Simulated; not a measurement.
# Bilayer BN: surface electronic structure, part 2 of 2

How far below the vacuum do the levels of bilayer BN lie, and where along the normal do they sit?

DFT, PBEsol, plane-wave PAW, default files, scalar-relativistic.

So far: The structure; The crystal that the slab is cut from; Relaxation; Layer-resolved bands, DOS and potential.

The database entry behind the starting cell differs from later determinations by our own check (about 0.3 % short, minor phase), so it need not match the best structure at ambient conditions.

**4. Layer-resolved bands, DOS and potential (continued)**

A(k,E), top over k along the path and E. Zero: valence-band maximum.

Values in eV⁻¹, 12 rows by 16 columns, each cell a mean:
```
0.01 0.02 0.31 0.59 0.19 0.15 0.26 0.22 0.09 0.41 0.56 0.04 0.01 0.01 0.01 0.01
0.03 0.20 0.35 0.08 0.44 0.31 0.16 0.22 0.43 0.27 0.18 0.31 0.05 0.04 0.03 0.03
0.48 0.45 0.04 0.02 0.08 0.36 0.50 0.44 0.19 0.03 0.02 0.30 0.40 0.40 0.46 0.46
0.17 0.04 0.01 0.01 0.01 0.03 0.06 0.05 0.02 0.01 0.01 0.04 0.23 0.23 0.18 0.19
0.02 0.01 0.01 0.01 0.01 0.01 0.02 0.02 0.01 0.01 0.01 0.01 0.02 0.02 0.02 0.02
0.02 0.01 0.01 0.01 0.01 0.02 0.02 0.02 0.01 0.01 0.01 0.01 0.02 0.02 0.02 0.02
0.21 0.05 0.01 0.01 0.01 0.03 0.04 0.03 0.02 0.01 0.01 0.02 0.03 0.04 0.09 0.22
0.49 0.45 0.07 0.02 0.03 0.09 0.28 0.17 0.05 0.02 0.02 0.16 0.40 0.49 0.58 0.49
0.03 0.22 0.38 0.07 0.18 1.04 1.27 1.27 0.56 0.09 0.19 0.44 0.31 0.21 0.07 0.03
0.01 0.02 0.27 0.48 0.88 0.49 0.09 0.20 0.79 0.85 0.61 0.19 0.06 0.04 0.02 0.01
0.00 0.01 0.14 0.92 0.87 0.24 0.09 0.14 0.57 0.69 0.69 0.69 0.65 0.26 0.02 0.00
0.00 0.02 0.58 0.55 0.40 0.34 0.31 0.34 0.35 0.57 0.08 0.08 0.13 0.51 0.20 0.00
```
Columns: k along the path (Å⁻¹) from 0 to 3.97; rows upwards: E (eV) from -5.49 to 7.91.

A(k,E), middle over k along the path and E. Zero: valence-band maximum.

Ten even steps from '0' (0.001 eV⁻¹) to '9' (0.324 eV⁻¹), each cell a mean:
```
000006622157875113591000000000
000045232211111222454000000000
000360033122222124115200000000
002720003311111341002620000000
358200000244344300000455555543
972000000002221000000067777789
100000000000000000000012211111
000000000000000000000000000000
000000000000000000000000000000
000000000000000000000000000000
000000000000000000000000000000
000000000000000000000000000000
420000000000000000000000000124
453100000000000000000012233554
014310000000000000000234554200
000430000011011000002342210000
000142000100000000023400000000
000024211000000001234000000000
000003432000000013351000000000
000001543210001233510000000000
000001154233233236100000000000
000010113631013641100000001000
```
Columns: k along the path (Å⁻¹) from 0 to 3.97; rows upwards: E (eV) from -5.49 to 7.91.

Peaks of A(k,E) at the labelled points: for each region the eleven nearest the zero at most, each over 6 % of that point's highest, and the highest may be left out; weight and spread sum the levels within three half widths or 0.3 eV, so near peaks share levels. Peaks of the spectral function:

| point | weight on | E (eV) | A (1/eV) | weight near the peak | rms spread of levels (eV) |
| --- | --- | --- | --- | --- | --- |
| K | total | -0.01 | 3.185 | 2 | 0 |
| K | total | 4.71 | 3.186 | 2 | 0 |
| K | top | -0.01 | 1.422 | 0.893 | 0 |
| K | top | 4.71 | 1.324 | 0.831 | 0 |
| K | middle | -0.01 | 0.324 | 0.203 | 0 |
| K | middle | 4.71 | 0.518 | 0.325 | 0 |
| Γ | total | -4.71 | 1.615 | 1 | 0 |
| Γ | total | -1.27 | 6.359 | 4 | 0.011 |
| Γ | total | 4.93 | 1.813 | 2 | 0.298 |
| Γ | total | 5.51 | 1.903 | 2 | 0.298 |
| Γ | total | 6.21 | 1.805 | 1 | 0 |
| Γ | total | 7.71 | 3.227 | 2 | 0.006 |
| Γ | top | -4.71 | 0.729 | 0.451 | 0 |
| Γ | top | -1.27 | 3.143 | 1.978 | 0.011 |
| Γ | top | 4.93 | 0.671 | 0.781 | 0.298 |
| Γ | top | 5.51 | 0.723 | 0.781 | 0.298 |
| Γ | top | 7.71 | 0.644 | 0.398 | 0.006 |
| Γ | middle | -4.71 | 0.147 | 0.092 | 0 |
| Γ | middle | -1.27 | 0.065 | 0.04 | 0.011 |
| Γ | middle | 4.91 | 0.245 | 0.15 | 0 |
| Γ | middle | 6.23 | 0.13 | 0.073 | 0 |
| Γ | middle | 7.71 | 0.401 | 0.25 | 0.002 |
| M | total | -4.11 | 3.169 | 2 | 0.019 |
| M | total | -1.19 | 1.787 | 2 | 0.284 |
| M | total | -0.63 | 1.783 | 2 | 0.284 |
| M | total | 4.43 | 1.697 | 1 | 0 |
| M | total | 5.17 | 1.699 | 1 | 0 |
| M | top | -4.11 | 1.561 | 0.986 | 0.019 |
| M | top | -1.19 | 0.767 | 0.881 | 0.284 |
| M | top | -0.63 | 0.807 | 0.881 | 0.284 |
| M | top | 4.43 | 0.655 | 0.383 | 0 |
| M | top | 5.17 | 0.726 | 0.43 | 0 |
| M | middle | -4.11 | 0.044 | 0.027 | 0.019 |
| M | middle | -1.19 | 0.243 | 0.227 | 0.275 |
| M | middle | -0.65 | 0.16 | 0.227 | 0.275 |
| M | middle | 4.41 | 0.376 | 0.228 | 0 |
| M | middle | 5.17 | 0.237 | 0.134 | 0 |

The DOS has structure finer than the step of the table below, so its rows give means over 2 eV, whole bins alone (the curve runs from -19.5 to 10.4 eV). Peaks (eV: height): total -14.6: 3.47, -4.2: 3.50, -3.6: 3.35, 10.1: 3.27; N 2p -4.2: 2.28, -3.6: 2.17, -1.5: 1.86, -0.7: 1.83; B 2p -14.6: 1.28, -3.6: 1.11, 4.7: 1.45, 5.2: 1.52; B 2s -17.2: 0.290, -8.7: 0.381, -8.1: 0.319, 10.1: 0.427; N 2s -16.1: 0.741, -15.3: 0.950, -14.6: 1.92, -14.2: 0.936.

DOS against E, zero at the valence-band maximum; means over each step; values in states/eV/cell:

| E (eV) | total | N 2p | B 2p | B 2s | N 2s |
| --- | --- | --- | --- | --- | --- |
| -18 | 0.243 | 0.00492 | 0.0260 | 0.0836 | 0.126 |
| -16 | 0.936 | 0.0425 | 0.265 | 0.149 | 0.470 |
| -14 | 0.822 | 0.0123 | 0.308 | 0.0340 | 0.459 |
| -12 | 0 | 0 | 0 | 0 | 0 |
| -10 | 0.00779 | 0.00536 | 5.7e-4 | 0.00171 | 8.5e-5 |
| -8 | 1.03 | 0.666 | 0.164 | 0.158 | 0.0287 |
| -6 | 1.17 | 0.744 | 0.247 | 0.128 | 0.0395 |
| -4 | 1.81 | 1.17 | 0.544 | 0.0583 | 0.0182 |
| -2 | 1.48 | 1.08 | 0.377 | 0.0118 | 0.00481 |
| 0 | 0.515 | 0.461 | 0.0497 | 1.5e-5 | 6.4e-5 |
| 2 | 0 | 0 | 0 | 0 | 0 |
| 4 | 0.289 | 0.0165 | 0.254 | 0.00169 | 0.00119 |
| 6 | 1.38 | 0.183 | 0.717 | 0.0349 | 0.0388 |
| 8 | 1.38 | 0.170 | 0.358 | 0.0523 | 0.0559 |

Simulated valence spectra by photon energy, shown to 13 eV, since a deeper line would dwarf them at some energies; the 100 % can be that line's tail at the edge; this run's widths, added to any smearing of the DOS itself: Gaussian 0.3 eV, Lorentzian 0.1 eV plus 0.05 an eV of depth. The intensity by binding energy, zero at the valence-band maximum; values in % of the maximum within 13 eV:

| binding energy (eV) | 21.2 eV | 150 eV | 1486.7 eV | 5414.7 eV | 5950 eV |
| --- | --- | --- | --- | --- | --- |
| -1.0 | 1.60 | 1.80 | 2.28 | 2.30 | 2.29 |
| -0.5 | 3.13 | 3.40 | 3.41 | 2.90 | 2.86 |
| 0.0 | 27.7 | 29.3 | 20.0 | 9.93 | 9.38 |
| 0.5 | 57.1 | 58.6 | 38.7 | 18.0 | 16.9 |
| 1.0 | 46.9 | 46.9 | 31.6 | 15.5 | 14.6 |
| 1.5 | 81.3 | 79.2 | 53.4 | 26.4 | 24.9 |
| 2.0 | 63.6 | 61.8 | 45.2 | 26.1 | 25.1 |
| 2.5 | 68.0 | 65.3 | 50.0 | 31.3 | 30.2 |
| 3.0 | 72.7 | 71.4 | 60.8 | 43.7 | 42.6 |
| 3.5 | 83.5 | 79.9 | 65.2 | 44.5 | 43.2 |
| 4.0 | 92.2 | 90.6 | 82.9 | 64.4 | 63.1 |
| 4.5 | 84.4 | 84.4 | 84.7 | 71.4 | 70.3 |
| 5.0 | 58.7 | 62.4 | 74.5 | 70.8 | 70.2 |
| 5.5 | 57.4 | 62.9 | 81.8 | 81.9 | 81.4 |
| 6.0 | 44.3 | 53.0 | 80.7 | 87.2 | 87.1 |
| 6.5 | 39.4 | 48.2 | 74.2 | 79.7 | 79.5 |
| 7.0 | 37.1 | 47.3 | 80.8 | 91.5 | 91.6 |
| 7.5 | 38.1 | 47.8 | 79.3 | 88.6 | 88.5 |
| 8.0 | 50.5 | 60.5 | 90.6 | 96.2 | 95.9 |
| 8.5 | 43.1 | 52.9 | 78.7 | 82.5 | 82.1 |
| 9.0 | 20.5 | 26.2 | 41.6 | 45.0 | 44.9 |
| 9.5 | 6.52 | 9.21 | 18.5 | 22.3 | 22.4 |
| 10.0 | 3.23 | 5.48 | 14.4 | 18.9 | 19.0 |
| 10.5 | 2.04 | 4.42 | 14.5 | 20.0 | 20.1 |
| 11.0 | 1.45 | 4.25 | 16.5 | 23.4 | 23.6 |
| 11.5 | - | 4.63 | 20.4 | 29.5 | 29.8 |
| 12.0 | - | 5.65 | 27.2 | 39.8 | 40.3 |
| 12.5 | - | 7.76 | 39.8 | 58.8 | 59.5 |

Maxima picked by a test of local sharpness, so broad peaks and shoulders can be missing; peaks within 0.45 eV of a curve's cut are left out. Valence peaks, by row, the first 40 of 47 rows:

| photon energy (eV) | binding energy (eV) | height (% of the maximum within 13 eV) | main shell | its share (%) |
| --- | --- | --- | --- | --- |
| 21.2 | 8.137 | 52.25 | N 2p | 82.96 |
| 21.2 | 6.787 | 41.58 | N 2p | 84.22 |
| 21.2 | 5.287 | 62.85 | N 2p | 80.08 |
| 21.2 | 4.187 | 100 | N 2p | 80.03 |
| 21.2 | 3.637 | 88.15 | N 2p | 79.48 |
| 21.2 | 2.787 | 83.22 | N 2p | 82.23 |
| 21.2 | 1.487 | 82.35 | N 2p | 86.36 |
| 21.2 | 0.6871 | 70.92 | N 2p | 92.62 |
| 150 | 14.59 | 93.28 | N 2s | 89.85 |
| 150 | 8.137 | 62.51 | N 2p | 74.26 |
| 150 | 6.787 | 52.53 | N 2p | 71.39 |
| 150 | 5.287 | 67.67 | N 2p | 79.65 |
| 150 | 4.187 | 100 | N 2p | 85.69 |
| 150 | 3.637 | 84.05 | N 2p | 89.25 |
| 150 | 2.787 | 81.4 | N 2p | 90.01 |
| 150 | 1.487 | 80.21 | N 2p | 94.93 |
| 150 | 0.6871 | 72.26 | N 2p | 97.34 |
| 1487 | 14.59 | 520.3 | N 2s | 96.73 |
| 1487 | 8.137 | 92.21 | B 2s | 35.7 |
| 1487 | 6.837 | 88.57 | N 2s | 43.7 |
| 1487 | 5.937 | 82.1 | N 2s | 39.35 |
| 1487 | 5.337 | 84.55 | N 2p | 40.43 |
| 1487 | 4.237 | 100 | N 2p | 54.27 |
| 1487 | 2.787 | 67.22 | N 2p | 69.36 |
| 1487 | 1.487 | 53.86 | N 2p | 89.96 |
| 1487 | 0.6871 | 47.47 | N 2p | 94.28 |
| 5415 | 14.59 | 775.3 | N 2s | 97.56 |
| 5415 | 8.087 | 97.17 | N 2s | 45.79 |
| 5415 | 7.687 | 95.45 | N 2s | 54.31 |
| 5415 | 6.837 | 100 | N 2s | 58.17 |
| 5415 | 5.937 | 88.29 | N 2s | 54.99 |
| 5415 | 5.387 | 83.12 | N 2s | 50.57 |
| 5415 | 4.237 | 84.62 | N 2s | 49.74 |
| 5415 | 2.837 | 46.54 | N 2p | 40.95 |
| 5415 | 1.787 | 28.07 | N 2p | 57.95 |
| 5415 | 0.6871 | 21.77 | N 2p | 84.93 |
| 5950 | 14.59 | 784.3 | N 2s | 97.6 |
| 5950 | 8.087 | 96.83 | N 2s | 46.5 |
| 5950 | 7.687 | 95.35 | N 2s | 55.02 |
| 5950 | 6.837 | 100 | N 2s | 58.87 |

From the valence-band maximum. The planar mean, electrostatic potential by z:

| z (Å) | planar mean, electrostatic potential (eV) |
| --- | --- |
| 0 | 5.91 |
| 1 | 5.91 |
| 2 | 5.91 |
| 3 | 5.91 |
| 4 | 5.91 |
| 5 | 5.90 |
| 6 | 5.54 |
| 7 | -6.66 |
| 8 | -8.54 |
| 9 | 5.35 |
| 10 | 1.38 |
| 11 | -20.1 |
| 12 | 4.80 |
| 13 | 5.88 |
| 14 | 5.91 |
| 15 | 5.91 |
| 16 | 5.91 |
| 17 | 5.91 |
| 18 | 5.91 |

The intensity has structure finer than the step of the table below, so its rows give means over 0.5 eV, whole bins alone (the curve runs from -19.5 to 1.44 eV). Peaks (eV: height): N K -8.16: 54.5, -4.16: 99.9, -1.56: 85.7; N K, E along x -8.16: 81.3, -4.16: 116; N K, E along y -8.16: 81.3, -4.16: 116; N K, E along z -0.66: 214; B K -14.56: 65.1, -8.06: 34.5, -4.16: 99.9.

Shapes are the site's partial DOS without matrix elements, which overweights lines from ligand s bands. The intensity by emission energy less the core level's binding energy, zero at the valence-band maximum; means over each step; 7 of 8 lines; values in % of the unpolarised maximum:

| emission energy less the core level's binding energy (eV) | N K | N K, E along x | N K, E along y | N K, E along z | B K | B K, E along x | B K, E along y |
| --- | --- | --- | --- | --- | --- | --- | --- |
| -19.0 | 0.335 | 0.460 | 0.460 | 0.0870 | 2.39 | 3.52 | 3.52 |
| -18.5 | 0.443 | 0.617 | 0.617 | 0.0938 | 3.57 | 5.27 | 5.27 |
| -18.0 | 0.670 | 0.953 | 0.953 | 0.103 | 6.18 | 9.12 | 9.12 |
| -17.5 | 1.14 | 1.65 | 1.65 | 0.115 | 11.7 | 17.3 | 17.3 |
| -17.0 | 1.79 | 2.62 | 2.62 | 0.124 | 19.7 | 29.3 | 29.3 |
| -16.5 | 2.38 | 3.51 | 3.51 | 0.131 | 27.9 | 41.7 | 41.7 |
| -16.0 | 2.78 | 4.10 | 4.10 | 0.139 | 36.2 | 54.1 | 54.1 |
| -15.5 | 2.91 | 4.29 | 4.29 | 0.149 | 45.7 | 68.5 | 68.5 |
| -15.0 | 2.70 | 3.98 | 3.98 | 0.161 | 57.6 | 86.3 | 86.3 |
| -14.5 | 2.12 | 3.09 | 3.09 | 0.173 | 63.0 | 94.4 | 94.4 |
| -14.0 | 1.41 | 2.02 | 2.02 | 0.187 | 44.1 | 66.1 | 66.1 |
| -13.5 | 1.01 | 1.41 | 1.41 | 0.203 | 19.8 | 29.7 | 29.7 |
| -13.0 | 0.915 | 1.26 | 1.26 | 0.224 | 8.88 | 13.2 | 13.2 |
| -12.5 | 0.967 | 1.33 | 1.33 | 0.249 | 5.15 | 7.60 | 7.60 |
| -12.0 | 1.11 | 1.52 | 1.52 | 0.278 | 3.58 | 5.23 | 5.23 |
| -11.5 | 1.35 | 1.87 | 1.87 | 0.314 | 2.82 | 4.07 | 4.07 |
| -11.0 | 1.75 | 2.45 | 2.45 | 0.358 | 2.47 | 3.54 | 3.54 |
| -10.5 | 2.47 | 3.49 | 3.49 | 0.412 | 2.45 | 3.47 | 3.47 |
| -10.0 | 3.99 | 5.74 | 5.74 | 0.481 | 2.85 | 4.04 | 4.04 |
| -9.5 | 8.69 | 12.7 | 12.7 | 0.573 | 4.53 | 6.50 | 6.50 |
| -9.0 | 24.6 | 36.6 | 36.6 | 0.704 | 11.2 | 16.4 | 16.4 |
| -8.5 | 46.6 | 69.4 | 69.4 | 0.884 | 24.8 | 36.8 | 36.8 |
| -8.0 | 52.9 | 78.8 | 78.8 | 1.13 | 33.1 | 49.1 | 49.1 |
| -7.5 | 42.9 | 63.6 | 63.6 | 1.51 | 24.8 | 36.3 | 36.3 |
| -7.0 | 41.4 | 60.9 | 60.9 | 2.26 | 22.4 | 32.2 | 32.2 |
| -6.5 | 44.2 | 64.0 | 64.0 | 4.41 | 25.3 | 34.8 | 34.8 |
| -6.0 | 48.5 | 66.3 | 66.3 | 13.1 | 33.1 | 38.9 | 38.9 |
| -5.5 | 59.8 | 76.0 | 76.0 | 27.6 | 51.4 | 53.4 | 53.4 |
| -5.0 | 66.5 | 79.8 | 79.8 | 39.9 | 61.3 | 60.0 | 60.0 |
| -4.5 | 87.3 | 101 | 101 | 60.3 | 87.1 | 85.0 | 85.0 |
| -4.0 | 96.6 | 110 | 110 | 70.4 | 97.3 | 97.0 | 97.0 |
| -3.5 | 84.8 | 85.0 | 85.0 | 84.2 | 84.6 | 72.0 | 72.0 |
| -3.0 | 79.8 | 78.1 | 78.1 | 83.2 | 71.1 | 60.0 | 60.0 |
| -2.5 | 76.2 | 58.5 | 58.5 | 112 | 66.6 | 42.9 | 42.9 |
| -2.0 | 73.2 | 55.4 | 55.4 | 109 | 55.2 | 39.0 | 39.0 |
| -1.5 | 82.6 | 39.2 | 39.2 | 169 | 54.1 | 25.9 | 25.9 |
| -1.0 | 69.0 | 12.9 | 12.9 | 181 | 31.9 | 8.07 | 8.07 |
| -0.5 | 65.6 | 3.56 | 3.56 | 190 | 19.0 | 2.14 | 2.14 |
| 0.0 | 33.0 | 2.05 | 2.05 | 94.8 | 5.17 | 1.32 | 1.32 |
| 0.5 | 6.75 | 1.47 | 1.47 | 17.3 | 1.56 | 1.00 | 1.00 |
| 1.0 | 2.14 | 1.14 | 1.14 | 4.14 | 0.996 | 0.807 | 0.807 |

Window up to 10.4 eV. Shell moments, by row:

| element | shell | occupied states an atom | centre of occupied part (eV) | rms width of occupied part (eV) | centre up to the window's top (eV) | rms width up to the window's top (eV) |
| --- | --- | --- | --- | --- | --- | --- |
| N | 2s | 1.147 | -14.69 | 2.771 | -10.96 | 8.966 |
| N | 2p | 4.185 | -4.288 | 2.807 | -3.121 | 4.443 |
| B | 2s | 0.6233 | -10.74 | 5.015 | -4.895 | 9.987 |
| B | 2p | 1.981 | -7.505 | 5.347 | -1.29 | 8.191 |

Shapes are the site's partial DOS without matrix elements, which overweights lines from ligand s bands. Emission peaks, by row, the first 40 of 45 rows:

| line | energy (eV) | height (%) |
| --- | --- | --- |
| N K | -8.137 | 54.67 |
| N K | -6.687 | 44.78 |
| N K | -4.187 | 100 |
| N K | -2.787 | 83.99 |
| N K | -1.537 | 86.06 |
| N K | -0.6871 | 74.52 |
| N K, E along x | -8.137 | 81.48 |
| N K, E along x | -6.737 | 65.63 |
| N K, E along x | -5.287 | 79.72 |
| N K, E along x | -4.187 | 116.6 |
| N K, E along x | -2.937 | 81.22 |
| N K, E along x | -1.987 | 57.67 |
| N K, E along y | -8.137 | 81.48 |
| N K, E along y | -6.737 | 65.63 |
| N K, E along y | -5.287 | 79.72 |
| N K, E along y | -4.187 | 116.6 |
| N K, E along y | -2.937 | 81.22 |
| N K, E along y | -1.987 | 57.67 |
| N K, E along z | -3.487 | 87.42 |
| N K, E along z | -2.487 | 117.4 |
| N K, E along z | -1.387 | 183.6 |
| N K, E along z | -0.6871 | 214.3 |
| B K | -14.59 | 65.12 |
| B K | -8.037 | 34.54 |
| B K | -4.187 | 100 |
| B K | -2.787 | 74.26 |
| B K | -1.587 | 57.49 |
| B K, E along x | -14.59 | 97.56 |
| B K, E along x | -8.037 | 51.21 |
| B K, E along x | -6.687 | 35.57 |
| B K, E along x | -5.287 | 58.56 |
| B K, E along x | -4.137 | 102.1 |
| B K, E along x | -2.887 | 62.79 |
| B K, E along x | -2.037 | 41.12 |
| B K, E along y | -14.59 | 97.56 |
| B K, E along y | -8.037 | 51.21 |
| B K, E along y | -6.687 | 35.57 |
| B K, E along y | -5.287 | 58.56 |
| B K, E along y | -4.137 | 102.1 |
| B K, E along y | -2.887 | 62.79 |

The broadened DOS, unweighted empty DOS by E, zero at the valence-band maximum; read off at these points:

| E (eV) | broadened DOS, unweighted empty DOS (states/eV/cell) |
| --- | --- |
| -0.96 | 0 |
| -0.66 | 0 |
| -0.36 | 0 |
| -0.06 | 0 |
| 0.04 | 0 |
| 0.24 | 0 |
| 0.54 | 0 |
| 0.84 | 0 |
| 1.04 | 0 |
| 1.34 | 0 |
| 1.64 | 0 |
| 1.94 | 0 |
| 2.24 | 0 |
| 2.54 | 0 |
| 2.84 | 0 |
| 3.14 | 0 |
| 3.44 | 8.9e-6 |
| 3.74 | 0.00116 |
| 4.04 | 0.0357 |
| 4.34 | 0.318 |
| 4.54 | 0.717 |
| 4.84 | 1.13 |
| 5.14 | 1.44 |
| 5.24 | 1.46 |
| 5.44 | 1.36 |
| 5.74 | 1.36 |
| 6.04 | 1.18 |
| 6.34 | 1.15 |
| 6.64 | 1.43 |
| 6.84 | 1.51 |
| 6.94 | 1.48 |
| 7.24 | 1.16 |
| 7.54 | 1.43 |
| 7.74 | 1.65 |
| 7.84 | 1.63 |
| 8.04 | 1.43 |
| 8.34 | 1.19 |
| 8.64 | 1.34 |
| 8.94 | 1.97 |
| 9.04 | 2.01 |
| 9.24 | 1.53 |
| 9.54 | 0.847 |
| 9.84 | 1.53 |

Recipe: projected DOS times atomic cross section and asymmetry factor (unpolarised light, 54.7° from the beam), occupied states only, Fermi edge at 77 K, a Lorentzian width of 0.1 eV growing by 0.05 eV per eV of binding energy, and a resolution of 0.3 eV. Each atom is damped by exp[−depth/(λ cos θ)], θ = 45° from the normal, λ from the universal curve. Curves are cut 10 eV under the photon energy, above any shell that the free atom's threshold puts out of reach, or at the lower edge of the window: 11.2 eV at 21.2 eV, 19.5 eV at 150 eV, 19.5 eV at 1486.7 eV, 19.5 eV at 5414.7 eV and 19.5 eV at 5950 eV. Matrix elements of the solid and inelastic losses aren't modelled, nor non-dipole terms, which matter above 3 keV.

Share of each shell in the spectrum's area (%), by photon energy:

| shell | 21.2 eV | 150 eV | 1486.7 eV | 5414.7 eV | 5950 eV |
| --- | --- | --- | --- | --- | --- |
| N 2s | 0.0 | 33.2 | 75.8 | 86.1 | 86.5 |
| N 2p | 83.6 | 55.4 | 13.4 | 4.2 | 3.8 |
| B 2s | 1.9 | 7.6 | 10.2 | 9.6 | 9.5 |
| B 2p | 14.6 | 3.7 | 0.6 | 0.1 | 0.1 |

Cross sections used, in Mb an electron:

| shell | 21.2 eV | 150 eV | 1486.7 eV | 5414.7 eV | 5950 eV |
| --- | --- | --- | --- | --- | --- |
| N 2s | - | 0.12 | 5.8e-4 | 1.4e-5 | 1.0e-5 |
| N 2p | 3.1 | 0.053 | 2.8e-5 | 1.8e-7 | 1.2e-7 |
| B 2s | 0.80 | 0.050 | 1.4e-4 | 2.8e-6 | 2.1e-6 |
| B 2p | 1.6 | 0.0076 | 2.4e-6 | 1.4e-8 | 9.2e-9 |

Regions along c: top from 10.0 to 14.8 Å, middle from 8.3 to 10.0 Å. The middle region lies between layers and holds no atom.

States with weight above 0.08 nearest the zero at K of the zone, within the window kept, -5.8 to 8.2 eV (levels that the program groups as degenerate share a row):

| E (eV) | weight, total | weight, top | weight, middle |
| --- | --- | --- | --- |
| 0.00 | 2.00 | 0.89 | 0.20 |
| 4.72 | 2.00 | 0.83 | 0.33 |

States with weight above 0.08 nearest the zero at Γ of the zone, within the window kept, -5.8 to 8.2 eV (levels that the program groups as degenerate share a row):

| E (eV) | weight, total | weight, top | weight, middle |
| --- | --- | --- | --- |
| -4.71 | 1.00 | 0.45 | 0.09 |
| -1.28 | 2.00 | 0.99 | 0.02 |
| -1.25 | 2.00 | 0.99 | 0.02 |
| 4.92 | 1.00 | 0.37 | 0.15 |
| 5.52 | 1.00 | 0.41 | 0.01 |
| 6.22 | 1.00 | 0.06 | 0.07 |
| 7.71 | 1.00 | 0.23 | 0.24 |
| 7.73 | 1.00 | 0.16 | 0.01 |

States with weight above 0.08 nearest the zero at M of the zone, within the window kept, -5.8 to 8.2 eV (levels that the program groups as degenerate share a row):

| E (eV) | weight, total | weight, top | weight, middle |
| --- | --- | --- | --- |
| -4.12 | 1.00 | 0.49 | 0.01 |
| -4.08 | 1.00 | 0.49 | 0.01 |
| -1.19 | 1.00 | 0.43 | 0.14 |
| -0.62 | 1.00 | 0.46 | 0.08 |
| 4.42 | 1.00 | 0.38 | 0.23 |
| 5.18 | 1.00 | 0.43 | 0.13 |

The largest force component on a free atom is 0.036 eV/Å, a little over the usual target of 0.03 eV/Å.

**5. What came out**

```json
{"ionisation potential": "5.91 eV", "electron affinity (Kohn–Sham)": "1.53 eV"}
```

What this shows: The valence top of bilayer BN lies 5.91 eV below the vacuum and the lowest empty level 1.53 eV. The gap on the path is indirect, from a point between K and Γ to M. The scalar-relativistic gap is 0.19 eV wider than in the crystal as given, the usual direction, since the bands that disperse along the stacking narrow in few sheets; relaxation of the sheet may add to it. At 21.2 eV the valence spectrum has its highest listed peaks within 10.8 eV at 0.7 eV (N 2p), 1.5 eV (N 2p), 2.8 eV (N 2p), 3.6 eV (N 2p) and 4.2 eV (N 2p). At 1486.7 eV the valence spectrum has its highest listed peaks within 13 eV at 4.2 eV (N 2p), 5.3 eV (mixed, N 2p leading), 5.9 eV (mixed, N 2s leading), 6.8 eV (mixed, N 2s leading) and 8.1 eV (mixed, B 2s leading), and the deeper N 2s line at 14.6 eV is higher still. The shell named is the one with most of the intensity, cross sections included, not always the one with most states there. In the main run, from 1486.7 eV towards hard X-rays the N 2s share grows by 11 points, as its cross section falls more slowly with photon energy than those of the shells it gains on. The in-plane lattice is the parent's, not this functional's own, and band edges are sensitive to such strain. Where the k-mesh misses a band edge that the path finds, ionisation potential and affinity are moved to the path's edges (step: bands). The affinity uses the Kohn–Sham gap, which is too small, so the true affinity is lower and the true ionisation potential usually higher.

Run times and hardware (BN, 4 atoms, cutoff 420 eV), all on 4 threads of Intel Xeon Platinum 8488C (Sapphire Rapids), shared host:

| run | level | k-mesh | dense mesh | wall time |
| --- | --- | --- | --- | --- |
| SCF, fields at the nuclei and DOS | PBEsol | 12×12×4 | 18×18×6 | 2.5 s |
| relaxation of atoms | PBEsol+D3(BJ) | 12×12×1 | – | 1.1 s |
| SCF, states at listed k-points, fields at the nuclei and DOS | PBEsol | 12×12×1 | – | 1.4 s |

[Logs are printed without paths, hosts, clocks, repeated set-up lines and the standing remarks that a program may print on its own settings, such as how far it seeks lower states.]

[Hosts, paths, dates, database ids (printed as entryN), source tags and the programs' standing remarks are cut or masked in the printed files.]

[Maps of the electrostatic potential energy from the program leave out the sawtooth potential of an applied field or a dipole correction, so their vacuum need not be flat; work functions include it.]
